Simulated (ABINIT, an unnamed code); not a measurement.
# Al3BC (P6_3/mmc): bands and cutoff in G0W0 with ABINIT

What does each rung of G0W0 on Al3BC (P6_3/mmc) cost, and what does it buy?

Method: PBEsol and many-body steps on it, plane waves, in ABINIT 10.8.3.

## (1) Set-up

The structure is hexagonal, space group P6_3/mmc (No. 194). The conventional cell has a = 3.481 Å, b = 3.481 Å, c = 11.468 Å, α = 90.00°, β = 90.00°, γ = 120.00°. Al has 1 C at 2.00 Å and 3 B at 2.19 Å nearest. Nearest to Al lie 3 C at 2.01 Å. Nearest to B lie 6 Al at 2.19 Å. Nearest to C lie 5 Al at 2.00 to 2.01 Å. Farther neighbours are not listed.

As a file:

```cif
data_structure
_symmetry_space_group_name_H-M 'P 1'
_symmetry_Int_Tables_number 1
_cell_length_a 3.4812
_cell_length_b 3.4812
_cell_length_c 11.4684
_cell_angle_alpha 90.000
_cell_angle_beta 90.000
_cell_angle_gamma 120.000
_cell_volume 120.36
loop_
_atom_site_label
_atom_site_type_symbol
_atom_site_fract_x
_atom_site_fract_y
_atom_site_fract_z
_atom_site_occupancy
Al1 Al 0.66667 0.33333 0.92424 1
Al2 Al 0.33333 0.66667 0.07576 1
Al3 Al 0.33333 0.66667 0.42424 1
Al4 Al 0.66667 0.33333 0.57576 1
Al5 Al 0.00000 0.00000 0.75000 1
Al6 Al 0.00000 0.00000 0.25000 1
B7 B 0.00000 0.00000 0.00000 1
B8 B 0.00000 0.00000 0.50000 1
C9 C 0.33333 0.66667 0.25000 1
C10 C 0.66667 0.33333 0.75000 1
```

The cell and positions are those that the Materials Project relaxed with its own functionals (PBE, PBE+U or r2SCAN), kept fixed.

## (2) Empty states on the mesh, 3×3×1 mesh, 231 bands

This step: ABINIT 10.8.3; DFT, PBEsol, plane waves, norm-conserving pseudopotentials.

The sums over transitions need many empty states on a uniform mesh; this step solves for them.

Contents of run.abi:

```
acell 3*1.0 Angstrom
rprim 
  3.481176662135 0.000000000017 0.000000000000
  -1.740588331082 3.014787424462 0.000000000000
  0.000000000000 0.000000000000 11.468372060000
ntypat 3
znucl 13 5 6
natom 10
typat 1 1 1 1 1 1 2 2 3 3
xred 
  0.666666666667 0.333333333333 0.924244960000
  0.333333333333 0.666666666667 0.075755040000
  0.333333333333 0.666666666667 0.424244960000
  0.666666666667 0.333333333333 0.575755040000
  0.000000000000 0.000000000000 0.750000000000
  0.000000000000 0.000000000000 0.250000000000
  0.000000000000 0.000000000000 0.000000000000
  0.000000000000 0.000000000000 0.500000000000
  0.333333333333 0.666666666667 0.250000000000
  0.666666666667 0.333333333333 0.750000000000
pp_dirpath "pseudos"
pseudos "Al.upf, B.upf, C.upf"
ecut 37
ngkpt 3 3 1
nshiftk 1
shiftk 0 0 0
kptopt 1
chksymbreak 0
iscf -2
irdden 1
istwfk *1
nband 231
nbdbuf 20
tolwfr 1e-09
nstep 60
prtvol 0
indata_prefix "in"
outdata_prefix "out"
tmpdata_prefix "tmp"
```

Launch:

```sh
$ OMP_NUM_THREADS=1 mpirun -n 4 abinit run.abi > log
```

Numbers of over 12 decimals in the logs are rounded to 6 here.

Log:

```text
.Version 10.8.3 of ABINIT. v10.8.2 released Aug 2026.

 Symmetries : space group P6_3/m m c (#194); Bravais hP (primitive hexag.)
[... echo of the input left out ...]
== DATASET  1 ==================================================================
-   mpi_nproc: 4, omp_nthreads: 1 (-1 if OMP is not activated)
-    --> not optimal distribution: autoparal keyword recommended in input file <--

--- !DatasetInfo
iteration_state: {dtset: 1, }
dimensions: {natom: 10, nkpt: 3, mband: 231, nsppol: 1, nspinor: 1, nspden: 1, mpw: 8811, }
cutoff_energies: {ecut:  37.0, pawecutdg:  -1.0, }
[...]
2.62957    2.63469    2.65978    2.65978    2.66666    2.67212    2.68530    2.68530
   2.77483    2.79407    2.82412    2.82413    2.82808    2.83812    2.85269    2.85271
   2.85340    2.85342    2.92239    2.92251    2.92286    2.93537    2.94214
 prteigrs : prtvol=0 or 1, do not print more k-points.

== END DATASET(S) ==============================================================
================================================================================

 -outvars: echo values of variables after computation  --------
            nband         231
             nkpt           3
          spgroup         194
 [... the other variables as echoed above ...]

 Calculation completed.
```

Wall time 2 min (4 MPI ranks of Arm Neoverse V1, shared host); peak memory 0.5 GiB; 8.1 min of CPU time.

Numbers from this step:

```yaml
gap: 1.055 eV
k_of_the_valence_top: 0, 0, 0
k_of_the_conduction_bottom: 0.3333, 0, 0
least_direct_gap: 1.610 eV
k_points_computed: 3
lowest_point_of_the_top_converged_band_above_the_valence_top: 64.3884 eV
```

On this mesh the gap is 1.055 eV.

The density comes from a self-consistent run that is not shown.

## (3) Screening, 3×3×1 mesh, 40 bands, screening to 62.6 eV

The RPA dielectric matrix is built and inverted for each q.

This step: RPA screening on PBEsol, plane waves, norm-conserving pseudopotentials.

run.abi, as its differences from that of step 2:

```diff
@@ -28,10 +28,11 @@
 chksymbreak 0
-iscf -2
-irdden 1
 istwfk *1
-nband 231
-nbdbuf 20
-tolwfr 1e-09
-nstep 60
-prtvol 0
+occopt 1
+irdwfk 1
+optdriver 3
+nband 40
+ecuteps 2.3
+inclvkb 2
+awtr 1
+symchi 1
 indata_prefix "in"
```

Log:

```text
.Version 10.8.3 of ABINIT. v10.8.2 released Aug 2026.

 Symmetries : space group P6_3/m m c (#194); Bravais hP (primitive hexag.)
[... echo of the input left out ...]
== DATASET  1 ==================================================================
-   mpi_nproc: 4, omp_nthreads: 1 (-1 if OMP is not activated)

--- !DatasetInfo
iteration_state: {dtset: 1, }
dimensions: {natom: 10, nkpt: 3, mband: 40, nsppol: 1, nspinor: 1, nspden: 1, mpw: 8811, }
cutoff_energies: {ecut:  37.0, pawecutdg:  -1.0, }
electrons: {nelect:   3.20000000E+01, charge:   0.00000000E+00, occopt:   1.00000000E+00, tsmear:   1.00000000E-02, }

 SCREENING: Calculation of the susceptibility and dielectric matrices

 Based on a program developped by R.W. Godby, V. Olevano, G. Onida, and L. Reining.
 Incorporated in ABINIT by V. Olevano, G.-M. Rignanese, and M. Torrent.
.Using double precision arithmetic ; gwpc =  8

[... cell and pseudopotentials left out ...]
--------------------------------------------------------------------------------

 ==== K-mesh for the wavefunctions ====
 Number of points in the irreducible wedge :     3
[... list of points left out ...]
 Together with 24 symmetry operations and time-reversal symmetry
 yields     9 points in the full Brillouin Zone.

 ==== Q-mesh for the screening function ====
 Number of points in the irreducible wedge :     3
[... list of points left out ...]
 Together with 24 symmetry operations and time-reversal symmetry
 yields     9 points in the full Brillouin Zone.

 setmesh: FFT mesh size selected  =    24x   24x   80
          total number of points  =        46080

 vcoul_init : cutoff-mode = AUXILIARY_FUNCTION
 q-points for optical limit:   1
     1)      0.000010    0.000020    0.000030

- screening: taking advantage of time-reversal symmetry
- Maximum band index for partially occupied states nbvw = 16
- Remaining bands to be divided among processors   nbcw = 24
- Number of bands treated by each node ~6

 Number of electrons calculated from density =   32.0000; Expected =   32.0000
 average of density, n =  0.039398
 r_s =    1.8231
 omega_plasma =   19.1465 [eV]

 calculating chi0 at frequencies [eV] :
  1    0.000000E+00    0.000000E+00
  2    0.000000E+00    1.914653E+01

--------------------------------------------------------------------------------
  q-point number  1        q = ( 0.000000, 0.000000, 0.000000) [r.l.u.]
--------------------------------------------------------------------------------
[... chi0 elements left out ...]
 For q-point:  0.000010 0.000020 0.000030
  dielectric constant =  18.0697
  dielectric constant without local fields =  19.7411

  Average fulfillment of the sum rule on Im[epsilon] for q-point    1 :     54.85  [%]
[... wings left out ...]
  q-point number  2        q = ( 0.333333, 0.000000, 0.000000) [r.l.u.]
--------------------------------------------------------------------------------
[... chi0 elements left out ...]
  Average fulfillment of the sum rule on Im[epsilon] for q-point    2 :     45.86  [%]

 [... 1 further q-points ...]
```

Run time: 9.2 s. Hardware: 4 MPI ranks; peak memory 0.91 GiB.

Numbers from this step:

```yaml
eps_infinity_with_local_fields_on_this_mesh_along_the_program_s_q_direction: 18.07
the_same_without_local_fields: 19.74
plasma_frequency: 19.15 eV
plane_waves_in_the_screening_matrix: 135
```

Local fields lower ε∞ by 8 %. On a Γ-centred mesh this coarse the value itself is usually too large, while a short band sum pulls it down.

## (4) 40 bands, 62.6 eV

The self-energy is evaluated for the states that the input lists, and the levels follow from it, in one-shot runs by the linearised quasiparticle equation.

This step: G0W0 on PBEsol, plane waves, norm-conserving pseudopotentials.

run.abi, as its differences from that of step 3:

```diff
@@ -31,8 +31,17 @@
 irdwfk 1
-optdriver 3
+optdriver 4
 nband 40
+gwcalctyp 0
+ecutsigx 37
+symsigma 1
+nkptgw 2
+kptgw 
+  0.0000000000 0.0000000000 0.0000000000
+  0.3333333333 0.0000000000 0.0000000000
+bdgw 
+  15 18
+  15 18
 ecuteps 2.3
-inclvkb 2
-awtr 1
-symchi 1
+irdscr 1
+ppmodel 1
 indata_prefix "in"
```

Log:

```text
.Version 10.8.3 of ABINIT. v10.8.2 released Aug 2026.

 Symmetries : space group P6_3/m m c (#194); Bravais hP (primitive hexag.)
[... echo of the input left out ...]
== DATASET  1 ==================================================================
-   mpi_nproc: 4, omp_nthreads: 1 (-1 if OMP is not activated)

--- !DatasetInfo
iteration_state: {dtset: 1, }
dimensions: {natom: 10, nkpt: 3, mband: 40, nsppol: 1, nspinor: 1, nspden: 1, mpw: 8811, }
cutoff_energies: {ecut:  37.0, pawecutdg:  -1.0, }
electrons: {nelect:   3.20000000E+01, charge:   0.00000000E+00, occopt:   1.00000000E+00, tsmear:   1.00000000E-02, }

 SIGMA: Calculation of the GW corrections

 Based on a program developped by R.W. Godby, V. Olevano, G. Onida, and L. Reining.
 Incorporated in ABINIT by V. Olevano, G.-M. Rignanese, and M. Torrent.
.Using double precision arithmetic ; gwpc =  8

[... cell and pseudopotentials left out ...]
--------------------------------------------------------------------------------

 ==== K-mesh for the wavefunctions ====
 Number of points in the irreducible wedge :     3
[... list of points left out ...]
 Together with 24 symmetry operations and time-reversal symmetry
 yields     9 points in the full Brillouin Zone.

 ==== Q-mesh for screening function ====
 Number of points in the irreducible wedge :     3
[... list of points left out ...]
 Together with 24 symmetry operations and time-reversal symmetry
 yields     9 points in the full Brillouin Zone.

 vcoul_init : cutoff-mode = AUXILIARY_FUNCTION
 q-points for optical limit:   1
     1)      0.000010    0.000020    0.000030
 setmesh: FFT mesh size selected  =    32x   32x  120
          total number of points  =       122880

 Number of electrons calculated from density =   32.0000; Expected =   32.0000
 average of density, n =  0.039398
 r_s =    1.8231
 omega_plasma =   19.1465 [eV]

 === KS Band Gaps ===
  >>>> For spin  1
   Minimum direct gap =   1.6099 [eV], located at k-point      :   0.0000  0.0000  0.0000
   Fundamental gap    =   1.0547 [eV], Top of valence bands at :   0.0000  0.0000  0.0000
                                       Bottom of conduction at :   0.3333  0.0000  0.0000
 SIGMA fundamental parameters:
 PLASMON POLE MODEL  1
 number of plane-waves for SigmaX                 8657
 number of plane-waves for SigmaC and W            135
 number of plane-waves for wavefunctions          8657
 number of bands                                    40
 number of independent spin polarizations            1
 number of spinorial components                      1
 number of k-points in IBZ                           3
 number of q-points in IBZ                           3
 number of symmetry operations                      24
 number of k-points in BZ                            9
 number of q-points in BZ                            9
 number of frequencies for dSigma/dE                 9
 frequency step for dSigma/dE [eV]                0.25
 number of omega for Sigma on real axis              0
 max omega for Sigma on real axis  [eV]           0.00
 zcut for avoiding poles [eV]                     0.10

 EPSILON^-1 parameters (SCR file):
 dimension of the eps^-1 matrix on file            135
 dimension of the eps^-1 matrix used               135
 number of plane-waves for wavefunctions          8657
 number of bands                                    40
 number of q-points in IBZ                           3
 number of frequencies                               2
 number of real frequencies                          1
 number of imag frequencies                          1

 matrix elements of self-energy operator (all in [eV])

 Perturbative Calculation

--- !SelfEnergy_ee
iteration_state: {dtset: 1, }
kpoint     : [   0.000,    0.000,    0.000, ]
spin       : 1
KS_gap     :    1.610
QP_gap     :    2.003
Delta_QP_KS:    0.393
data: !SigmaeeData |
     Band     E0 <VxcDFT>   SigX SigC(E0)      Z dSigC/dE  Sig(E)    E-E0       E
       15   7.988 -12.145 -14.221   3.075   0.785  -0.273 -11.360   0.784   8.772
       16   7.988 -12.145 -14.221   3.075   0.785  -0.273 -11.360   0.784   8.772
       17   9.598 -11.093  -6.567  -3.053   0.799  -0.252  -9.916   1.177  10.775
       18  11.460 -10.660  -5.447  -3.502   0.798  -0.253  -9.294   1.366  12.826

--- !SelfEnergy_ee
iteration_state: {dtset: 1, }
kpoint     : [   0.333,    0.000,    0.000, ]
spin       : 1
KS_gap     :    2.266
QP_gap     :    2.765
Delta_QP_KS:    0.498
data: !SigmaeeData |
     Band     E0 <VxcDFT>   SigX SigC(E0)      Z dSigC/dE  Sig(E)    E-E0       E
       15   6.252 -11.848 -13.935   2.914   0.784  -0.275 -11.200   0.648   6.900
       16   6.776 -12.244 -14.848   3.414   0.779  -0.284 -11.613   0.632   7.408
       17   9.042  -9.659  -5.304  -2.957   0.809  -0.236  -8.528   1.130  10.173
       18   9.511  -9.906  -5.623  -2.854   0.807  -0.240  -8.753   1.152  10.664

== END DATASET(S) ==============================================================
================================================================================

 -outvars: echo values of variables after computation  --------
           etotal      0.0000000000E+00
            nband          40
             nkpt           3
          spgroup         194
 [... the other variables as echoed above ...]

 Calculation completed.
```

Wall time 6 s (4 MPI ranks); peak memory 0.29 GiB.

Numbers from this step:

```
G0W0 gap on the points computed              : 1.401 eV
starting gap on the mesh                     : 1.055 eV
k of the valence top                         : 0, 0, 0
k of the conduction bottom                   : 0.3333, 0, 0
Z at the valence top                         : 0.785
Z at the conduction bottom                   : 0.809
least direct G0W0 gap on the computed points : 2.003 eV
```

The gap on the mesh goes from 1.05 eV to 1.40 eV, a correction of +0.35 eV.

## (5) Screening, 3×3×1 mesh, 95 bands, screening to 114.3 eV

This step: RPA screening on PBEsol, plane waves, norm-conserving pseudopotentials.

run.abi, as its differences from that of step 4:

```diff
@@ -31,17 +31,8 @@
 irdwfk 1
-optdriver 4
-nband 40
-gwcalctyp 0
-ecutsigx 37
-symsigma 1
-nkptgw 2
-kptgw 
-  0.0000000000 0.0000000000 0.0000000000
-  0.3333333333 0.0000000000 0.0000000000
-bdgw 
-  15 18
-  15 18
-ecuteps 2.3
-irdscr 1
-ppmodel 1
+optdriver 3
+nband 95
+ecuteps 4.2
+inclvkb 2
+awtr 1
+symchi 1
 indata_prefix "in"
```

Log:

```text
.Version 10.8.3 of ABINIT. v10.8.2 released Aug 2026.

 Symmetries : space group P6_3/m m c (#194); Bravais hP (primitive hexag.)
[... echo of the input left out ...]
== DATASET  1 ==================================================================
-   mpi_nproc: 4, omp_nthreads: 1 (-1 if OMP is not activated)

--- !DatasetInfo
iteration_state: {dtset: 1, }
dimensions: {natom: 10, nkpt: 3, mband: 95, nsppol: 1, nspinor: 1, nspden: 1, mpw: 8811, }
cutoff_energies: {ecut:  37.0, pawecutdg:  -1.0, }
electrons: {nelect:   3.20000000E+01, charge:   0.00000000E+00, occopt:   1.00000000E+00, tsmear:   1.00000000E-02, }

 SCREENING: Calculation of the susceptibility and dielectric matrices

 Based on a program developped by R.W. Godby, V. Olevano, G. Onida, and L. Reining.
 Incorporated in ABINIT by V. Olevano, G.-M. Rignanese, and M. Torrent.
.Using double precision arithmetic ; gwpc =  8

[... cell and pseudopotentials left out ...]
--------------------------------------------------------------------------------

 ==== K-mesh for the wavefunctions ====
 Number of points in the irreducible wedge :     3
[... list of points left out ...]
 Together with 24 symmetry operations and time-reversal symmetry
 yields     9 points in the full Brillouin Zone.

 ==== Q-mesh for the screening function ====
 Number of points in the irreducible wedge :     3
[... list of points left out ...]
 Together with 24 symmetry operations and time-reversal symmetry
 yields     9 points in the full Brillouin Zone.

 setmesh: FFT mesh size selected  =    24x   24x   80
          total number of points  =        46080

 vcoul_init : cutoff-mode = AUXILIARY_FUNCTION
 q-points for optical limit:   1
     1)      0.000010    0.000020    0.000030

- screening: taking advantage of time-reversal symmetry
- Maximum band index for partially occupied states nbvw = 16
- Remaining bands to be divided among processors   nbcw = 79
- Number of bands treated by each node ~19

 Number of electrons calculated from density =   32.0000; Expected =   32.0000
 average of density, n =  0.039398
 r_s =    1.8231
 omega_plasma =   19.1465 [eV]

 calculating chi0 at frequencies [eV] :
  1    0.000000E+00    0.000000E+00
  2    0.000000E+00    1.914653E+01

--------------------------------------------------------------------------------
  q-point number  1        q = ( 0.000000, 0.000000, 0.000000) [r.l.u.]
--------------------------------------------------------------------------------
[... chi0 elements left out ...]
 For q-point:  0.000010 0.000020 0.000030
  dielectric constant =  17.8936
  dielectric constant without local fields =  19.8022

  Average fulfillment of the sum rule on Im[epsilon] for q-point    1 :     73.79  [%]
[... wings left out ...]
  q-point number  2        q = ( 0.333333, 0.000000, 0.000000) [r.l.u.]
--------------------------------------------------------------------------------
[... chi0 elements left out ...]
  Average fulfillment of the sum rule on Im[epsilon] for q-point    2 :     71.26  [%]

 [... 1 further q-points ...]
```

Wall time 19 s (4 MPI ranks); peak memory 1 GiB.

Numbers from this step:

```
ε∞ with local fields, on this mesh, along the program's q direction : 17.89
the same without local fields                                       : 19.80
plasma frequency                                                    : 19.15 eV
plane waves in the screening matrix                                 : 301
```

[end of part 1 of 2]

[Paths, hosts, dates, memory and timing lines, banners, echoed tables and standing remarks are left out of the program output.]

[Logs are printed without paths, hosts, clocks, repeated set-up lines and the standing remarks that a program may print on its own settings, such as how far it seeks lower states.]

[Runs of the session that timed out or met a known fault of the program may be left out.]

[Hosts, paths, dates, database ids (printed as entryN), source tags and the programs' standing remarks are cut or masked in the printed files.]

[G0W0 gaps are taken among the corrected bands and points alone; a level outside them can change the order at an edge.]

[Where the unnamed code stands beside ABINIT at settings called matched, ABINIT's density can come from a denser mesh and the files from another edition; pairs whose starting gaps differed by over 0.03 eV were left out, so agreement reads better than it is.]
